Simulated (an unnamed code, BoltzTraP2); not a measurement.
# Band extrema and thermoelectric coefficients of Ga2O3

Wanted: the gap, valleys, effective masses and constant-relaxation-time transport of Ga2O3.

Main program and level: unnamed code; DFT LDA, scalar-relativistic, plane waves, PAW.

**Measured values to reproduce.**

For Ga2O3, monoclinic beta (nominally undoped (-201) EFG wafer, 0.65 mm thick, 300 K), “Theoretical and experimental investigation of optical absorption anisotropy in beta-Ga2O3” (2015, arxiv:1511.02601) gives, by polarised optical absorption, Tauc extrapolation: band gap (optical absorption edge, E parallel to [102]) 4.52 eV [Absorption onset of a 0.65 mm thick n-type (-201) wafer, a different sample from the E||c …].

For Ga2O3, beta, monoclinic (bulk crystal), “Cd acceptors in Ga2O3, an atomistic view” (2019, arxiv:1908.09569) quotes earlier work: effective mass (electron, conduction band minimum at Gamma) 0.28 m_e [literature value quoted in passing in the theory part; direction and method not stated].

This is a report of a sequence of runs, with most program output left out.

## 1. Starting point

The structure is monoclinic, space group C2/m (No. 12). The conventional cell has a = 12.214 Å, b = 3.037 Å, c = 5.798 Å, α = 90.00°, β = 103.83°, γ = 90.00°. Nearest to Ga lie 4 O at 1.83 to 1.86 Å. Nearest to Ga lie 6 O at 1.94 to 2.07 Å. Nearest to O lie 3 Ga at 1.83 to 1.94 Å. Nearest to O lie 4 Ga at 1.86 to 2.07 Å. Nearest to O lie 3 Ga at 1.83 to 1.94 Å. Farther neighbours and most contacts between anions are not listed.

Structure file:

```cif
data_structure
_symmetry_space_group_name_H-M 'C2/m'
_symmetry_Int_Tables_number 12
_cell_length_a 12.2140
_cell_length_b 3.0371
_cell_length_c 5.7981
_cell_angle_alpha 90.000
_cell_angle_beta 103.830
_cell_angle_gamma 90.000
_cell_volume 208.85
loop_
_atom_site_label
_atom_site_type_symbol
_atom_site_symmetry_multiplicity
_atom_site_Wyckoff_symbol
_atom_site_fract_x
_atom_site_fract_y
_atom_site_fract_z
_atom_site_occupancy
Ga1 Ga 4 i 0.09050 0.00000 0.79460 1
Ga2 Ga 4 i 0.15866 0.50000 0.31402 1
O1 O 4 i 0.16450 0.00000 0.10980 1
O2 O 4 i 0.17330 0.00000 0.56320 1
O3 O 4 i 0.49590 0.00000 0.25660 1
```

## 2. A first look on a coarse mesh

A cheap first run: it tells metal from semiconductor and sets the mesh and the occupations of what follows.

input.yaml reads:

```yaml
crystal:
  lattice:
    - [6.107, -1.51855, 0.0]
    - [6.107, 1.51855, 0.0]
    - [-1.385989, 0.0, 5.630009]
  atoms:
    - { symbol: Ga, position: [0.0905, 0.0905, 0.7946] }
    - { symbol: Ga, position: [0.9095, 0.9095, 0.2054] }
    - { symbol: Ga, position: [0.65866, 0.65866, 0.31402] }
    - { symbol: Ga, position: [0.34134, 0.34134, 0.68598] }
    - { symbol: O, position: [0.1645, 0.1645, 0.1098] }
    - { symbol: O, position: [0.8355, 0.8355, 0.8902] }
    - { symbol: O, position: [0.1733, 0.1733, 0.5632] }
    - { symbol: O, position: [0.8267, 0.8267, 0.4368] }
    - { symbol: O, position: [0.4959, 0.4959, 0.2566] }
    - { symbol: O, position: [0.5041, 0.5041, 0.7434] }
kpoints:
  mp_grid: { grid: [6, 6, 4] }
hamiltonian:
  xc: lda
scf:
  occupations: { method: gaussian, width: 0.05 }
output:
  forces: true
  stress: true
  eigenvalues: true
```

The run is started by

```bash
dft run input.yaml --threads 4 --pin off --max-ram 10240MiB --backend cpu --events-out ev --progress --plain --runs-dir out
```

It took 8.7 s on 4 threads of Intel Xeon at 2.50GHz (Skylake/Cascade Lake), shared host; peak memory 0.57 GiB; 31 s of CPU time.

Numbers from this step:

```yaml
free_energy: -18163.8748 eV
pressure: -4.051 GPa
energy_per_atom: -1816.3875 eV
volume_per_atom: 10.44 Å³/atom
vbm_k: -0.5, -0.5, -0.5
cbm_k: 0, 0, 0
gap_on_the_ground_state_mesh: 2.333 eV
direct_gap_on_the_ground_state_mesh: 2.347 eV
```

Force by atom:

```
atom  x (eV/Å)  y (eV/Å)  z (eV/Å)    size
 Ga1    0.0181    0.0000    0.0562  0.0591
 Ga2   -0.0181    0.0000   -0.0562  0.0591
 Ga3   -0.0093    0.0000    0.0217  0.0236
 Ga4    0.0093    0.0000   -0.0217  0.0236
  O5   -0.0741    0.0000   -0.0483  0.0884
  O6    0.0741    0.0000    0.0483  0.0884
  O7    0.0381    0.0000   -0.0209  0.0435
  O8   -0.0381    0.0000    0.0209  0.0435
  O9    0.0341    0.0000   -0.0180  0.0386
 O10   -0.0341    0.0000    0.0180  0.0386
```

The cell starts stretched (-4.1 GPa), and the mesh shows a gap of 2.33 eV.

## 3. The cell as tabulated

The cell keeps its given size, so that the results do not carry the functional's error in volume. The ions relax in it.

input.yaml, as its differences from that of step 2:

```diff
@@ -17,3 +17,3 @@
 kpoints:
-  mp_grid: { grid: [6, 6, 4] }
+  mp_grid: { grid: [10, 10, 6] }
 hamiltonian:
@@ -21,3 +21,3 @@
 scf:
-  occupations: { method: gaussian, width: 0.05 }
+  occupations: { method: gaussian, width: 0.02 }
 output:
@@ -26 +26,6 @@
   eigenvalues: true
+  populations: true
+relax:
+  adjacent_minimum: "off"
+  f_tol: 0.001
+  max_steps: 60
```

Wall time 2.7 min (4 threads); peak memory 0.96 GiB; 10 min of CPU time.

Step by step:

```
step  energy less that of the first step (eV)  largest force component (eV/Å)
   1                                   0.0000                          0.0737
   2                                  -0.0010                          0.0441
   3                                  -0.0013                          0.0113
   4                                  -0.0013                          0.0144
   5                                  -0.0013                          0.0040
   6                                  -0.0013                          0.0004
```

The run keeps the 4 symmetry operations that it works with, so distortions that break them were not tested.

The atoms that moved most (Å):

```
atom      dx     dy      dz  length
  O5  -0.015  0.000   0.001   0.015
  O6   0.015  0.000  -0.001   0.015
 Ga4   0.004  0.000  -0.004   0.006
 Ga3  -0.004  0.000   0.004   0.006
```

Numbers from this step:

```yaml
free_energy: -18163.8768 eV
pressure: -3.806 GPa
energy_per_atom: -1816.3877 eV
vbm_k: 0.4, -0.5, -0.5
gap_on_the_ground_state_mesh: 2.328 eV
direct_gap_on_the_ground_state_mesh: 2.350 eV
```

From the first step to the last the energy fell by 0.001 eV, and the largest move was 0.015 Å (O5 and 1 other atom alike).

## 4. Band mesh and path

Transport needs the bands over the whole zone. They are solved at fixed density on 10×10×6 points, with empty bands.

input.yaml reads:

```yaml
crystal:
  lattice:
    - [6.107, -1.51855, 0.0]
    - [6.107, 1.51855, 0.0]
    - [-1.385989, 0.0, 5.630009]
  atoms:
    - { symbol: Ga, position: [0.0904646247, 0.0904646247, 0.7949554215] }
    - { symbol: Ga, position: [0.9095353753, 0.9095353753, 0.2050445785] }
    - { symbol: Ga, position: [0.6584130684, 0.6584130684, 0.3147554363] }
    - { symbol: Ga, position: [0.3415869316, 0.3415869316, 0.6852445637] }
    - { symbol: O, position: [0.1632964214, 0.1632964214, 0.1099554205] }
    - { symbol: O, position: [0.8367035786, 0.8367035786, 0.8900445795] }
    - { symbol: O, position: [0.1736399172, 0.1736399172, 0.563839068] }
    - { symbol: O, position: [0.8263600828, 0.8263600828, 0.436160932] }
    - { symbol: O, position: [0.4959127561, 0.4959127561, 0.2569531168] }
    - { symbol: O, position: [0.5040872439, 0.5040872439, 0.7430468832] }
kpoints:
  mp_grid: { grid: [10, 10, 6] }
  band_path:
    path:
      - [[0.0, 0.0, 0.0], [-0.2663944, 0.2663944, 0.0]]
      - [[-0.7336056, -0.2663944, 0.0], [-0.5, -0.5, 0.0], [0.0, 0.0, 0.0], [-0.5, -0.5, 0.5], [-0.74186107, -0.25813893, 0.5]]
      - [[-0.25813893, 0.25813893, 0.5], [0.0, 0.0, 0.5], [0.0, 0.0, 0.0]]
      - [[-0.5, 0.0, 0.5], [0.0, 0.0, 0.0], [-0.5, 0.0, 0.0]]
    npoints: 8
hamiltonian:
  xc: lda
scf:
  occupations: { method: gaussian, width: 0.01 }
  n_extra_bands: 16
output:
  eigenvalues: true
  boltztrap: { nscf_kmesh: [10, 10, 6] }
checkpoint:
  read: start.run
  write: ck
  compress: false
  write_wavefunctions: false
  write_every: 100000
```

Run time: 44 s. Hardware: 4 threads; peak memory 0.99 GiB; 2.8 min of CPU time.

The electronic bands at the labelled points (eV, zero at the Fermi level of the run; v1 is the highest filled band, c1 the lowest empty one):

```
     point     v4     v3     v2     v1    c1    c2    c3    c4
         Γ  -1.84  -1.65  -1.46  -1.19  1.16  4.39  5.39  5.46
   halfway  -2.25  -1.88  -1.81  -1.21  3.63  5.01  5.74  6.57
         C  -2.03  -1.95  -1.66  -1.28  4.44  5.15  5.64  5.79
jump to C2  -2.03  -1.95  -1.66  -1.28  4.44  5.15  5.64  5.79
   halfway  -2.05  -1.77  -1.64  -1.26  4.09  4.17  5.41  6.04
        Y2  -1.86  -1.85  -1.60  -1.32  3.29  3.56  4.48  5.30
   halfway  -1.87  -1.84  -1.76  -1.25  2.02  4.20  4.95  5.43
         Γ  -1.84  -1.65  -1.46  -1.19  1.16  4.39  5.39  5.46
   halfway  -1.88  -1.80  -1.71  -1.25  2.38  4.37  5.19  5.49
        M2  -1.81  -1.80  -1.78  -1.17  3.93  4.05  4.96  5.26
   halfway  -2.07  -2.01  -1.82  -1.30  5.01  5.12  5.85  6.15
         D  -2.34  -2.06  -2.05  -1.81  5.60  5.69  6.33  6.75
jump to D2  -2.34  -2.06  -2.05  -1.81  5.60  5.69  6.33  6.75
   halfway  -2.28  -2.01  -1.60  -1.56  4.58  4.73  6.60  6.82
         A  -1.82  -1.81  -1.69  -1.48  3.52  3.64  5.43  5.90
   halfway  -1.83  -1.75  -1.64  -1.44  2.10  4.58  5.22  5.61
         Γ  -1.84  -1.65  -1.46  -1.19  1.16  4.39  5.39  5.46
jump to L2  -2.31  -2.23  -1.92  -1.82  5.58  5.63  6.51  6.70
   halfway  -2.21  -2.01  -1.61  -1.46  3.88  5.19  6.05  6.66
         Γ  -1.84  -1.65  -1.46  -1.19  1.16  4.39  5.39  5.46
   halfway  -2.24  -1.92  -1.70  -1.21  3.48  4.97  5.65  6.67
        V2  -1.95  -1.91  -1.64  -1.28  4.30  5.21  5.92  6.14
```

On this path the gap is indirect, 2.33 eV, with the valence top between M2 and D and the conduction bottom at Γ. The least direct gap is 2.35 eV.

## 5. Search between mesh points

An extremum need not lie on a mesh point. Small steps around each candidate give slope and curvature, and a Newton step moves towards the true extremum.

input.yaml, the sections that differ from step 4:

```yaml
kpoints:
  mp_grid: { grid: [10, 10, 6] }
output:
  eigenvalues: true
  eigenstates:
    kpoints:
      - [0.4, -0.5, -0.5]
      - [0.49039358, -0.40960642, -0.520514902]
      - [0.377522979, -0.477522979, -0.5]
      - [0.4, -0.5, -0.416666667]
      - [0.448024259, -0.420188433, -0.514506226]
      - [0.479811567, -0.451975741, -0.514506226]
      - [0.463917913, -0.436082087, -0.455580661]
      - [0.463917913, -0.436082087, -0.573431791]
      - [0.384106346, -0.484106346, -0.441074435]
      - [0.384106346, -0.484106346, -0.558925565]
      - [0.30960642, -0.59039358, -0.479485098]
      - [0.422477021, -0.522477021, -0.5]
      - [0.4, -0.5, -0.583333333]
      - [0.351975741, -0.579811567, -0.485493774]
      - [0.320188433, -0.548024259, -0.485493774]
      - [0.336082087, -0.563917913, -0.544419339]
      - [0.336082087, -0.563917913, -0.426568209]
      - [0.415893654, -0.515893654, -0.558925565]
      - [0.415893654, -0.515893654, -0.441074435]
# crystal, hamiltonian, scf, checkpoint: as in step 4
```

The job ended after 25 s (4 threads; peak memory 0.99 GiB).

## 6. Search between mesh points

input.yaml, the sections that differ from step 5:

```yaml
output:
  eigenvalues: true
  eigenstates:
    kpoints:
      - [0.452685002, -0.456332088, -0.491411377]
      - [0.482816195, -0.426200895, -0.498249678]
      - [0.445192661, -0.448839748, -0.491411377]
      - [0.452685002, -0.456332088, -0.463633599]
      - [0.468693088, -0.429728232, -0.496246786]
      - [0.479288857, -0.440324002, -0.496246786]
      - [0.473990973, -0.435026117, -0.476604931]
      - [0.473990973, -0.435026117, -0.515888641]
      - [0.447387117, -0.451034204, -0.471769522]
      - [0.447387117, -0.451034204, -0.511053232]
      - [0.422553808, -0.486463281, -0.484573076]
      - [0.460177342, -0.463824429, -0.491411377]
      - [0.452685002, -0.456332088, -0.519189155]
      - [0.436676915, -0.482935944, -0.486575968]
      - [0.426081146, -0.472340175, -0.486575968]
      - [0.43137903, -0.477638059, -0.506217823]
      - [0.43137903, -0.477638059, -0.466934113]
      - [0.457982886, -0.461629973, -0.511053232]
      - [0.457982886, -0.461629973, -0.471769522]
# crystal, kpoints, hamiltonian, scf, checkpoint: as in step 5
```

The job ended after 24 s (4 threads; peak memory 0.99 GiB; 88 s of CPU time).

## 7. Curvature at the band edges

Central differences along 13 directions give the curvature at each extremum. Two step lengths are used, which the caption names.

input.yaml, the sections that differ from step 6:

```yaml
output:
  eigenvalues: true
  eigenstates:
    kpoints:
      - [0.0, 0.0, 0.0]
      - [0.007775674, 0.007775674, -0.001764696]
      - [-0.001933478, 0.001933478, 0.0]
      - [0.0, 0.0, 0.00716835]
      - [0.004131056, 0.006865407, -0.001247829]
      - [0.006865407, 0.004131056, -0.001247829]
      - [0.005498232, 0.005498232, 0.00382096]
      - [0.005498232, 0.005498232, -0.006316617]
      [... 151 more points cut here ...]
# crystal, kpoints, hamiltonian, scf, checkpoint: as in step 6
```

It took 39 s on 4 threads; peak memory 0.99 GiB; 2.5 min of CPU time.

This step gave:

```yaml
gap: 2.325 eV
least_direct_gap_at_the_extrema: 2.350 eV
```

Principal masses from central differences at 0.008 and 0.03 1/Å; none where several bands meet, where no mass tensor could be fitted or where the gap at the point is too small for a parabola. Band extrema:

```
      band              point      k1      k2       k3  valleys in the zone  degeneracy  E - E_VBM (eV)  direct gap there (eV)  m1 (m_e)  m2 (m_e)  m3 (m_e)  DOS mass of one valley (m_e)  conductivity mass (m_e)  non-parabolicity (1/eV)
conduction                  Γ       0       0        0                    1           1           2.325                   2.35     0.229     0.239      0.25                         0.239                    0.239                        -
   valence  (-0.55,-0.45,0.5)  0.4528  -0.452  -0.4999                    2           1               0                  5.354      3.32      3.69      5.17                          3.98                     3.92                        -
   valence                  Γ       0       0        0                    1           1         -0.0258                   2.35         -         -         -                             -                        -                        -
```

Cartesian directions of the cell. Directional masses, by row:

```
      band              point  branch from the edge  offset from the edge (eV)  m along 100 (m_e)  m along 010 (m_e)  m along 001 (m_e)  m along 110 (m_e)  m along 101 (m_e)  m along 011 (m_e)  m along 111 (m_e)
conduction                  Γ                     1                          0              0.238               0.25               0.23              0.244              0.237               0.24              0.242
   valence  (-0.55,-0.45,0.5)                     1                          0               3.24               3.62               5.15               3.56               3.91               4.28                3.9
   valence                  Γ                     1                          0               1.95                  -              0.314               3.79               1.23              0.686               1.88
```

The refined gap is 2.325 eV, 3 meV under the value on the ground-state mesh, which misses an extremum.

(Continued in part 2 of 3.)

[Launcher and loader lines and one remark on files are left out of these logs.]

[Logs are printed without paths, hosts, clocks, repeated set-up lines and the standing remarks that a program may print on its own settings, such as how far it seeks lower states.]

[Hosts, paths, dates, database ids (printed as entryN), source tags and the programs' standing remarks are cut or masked in the printed files.]
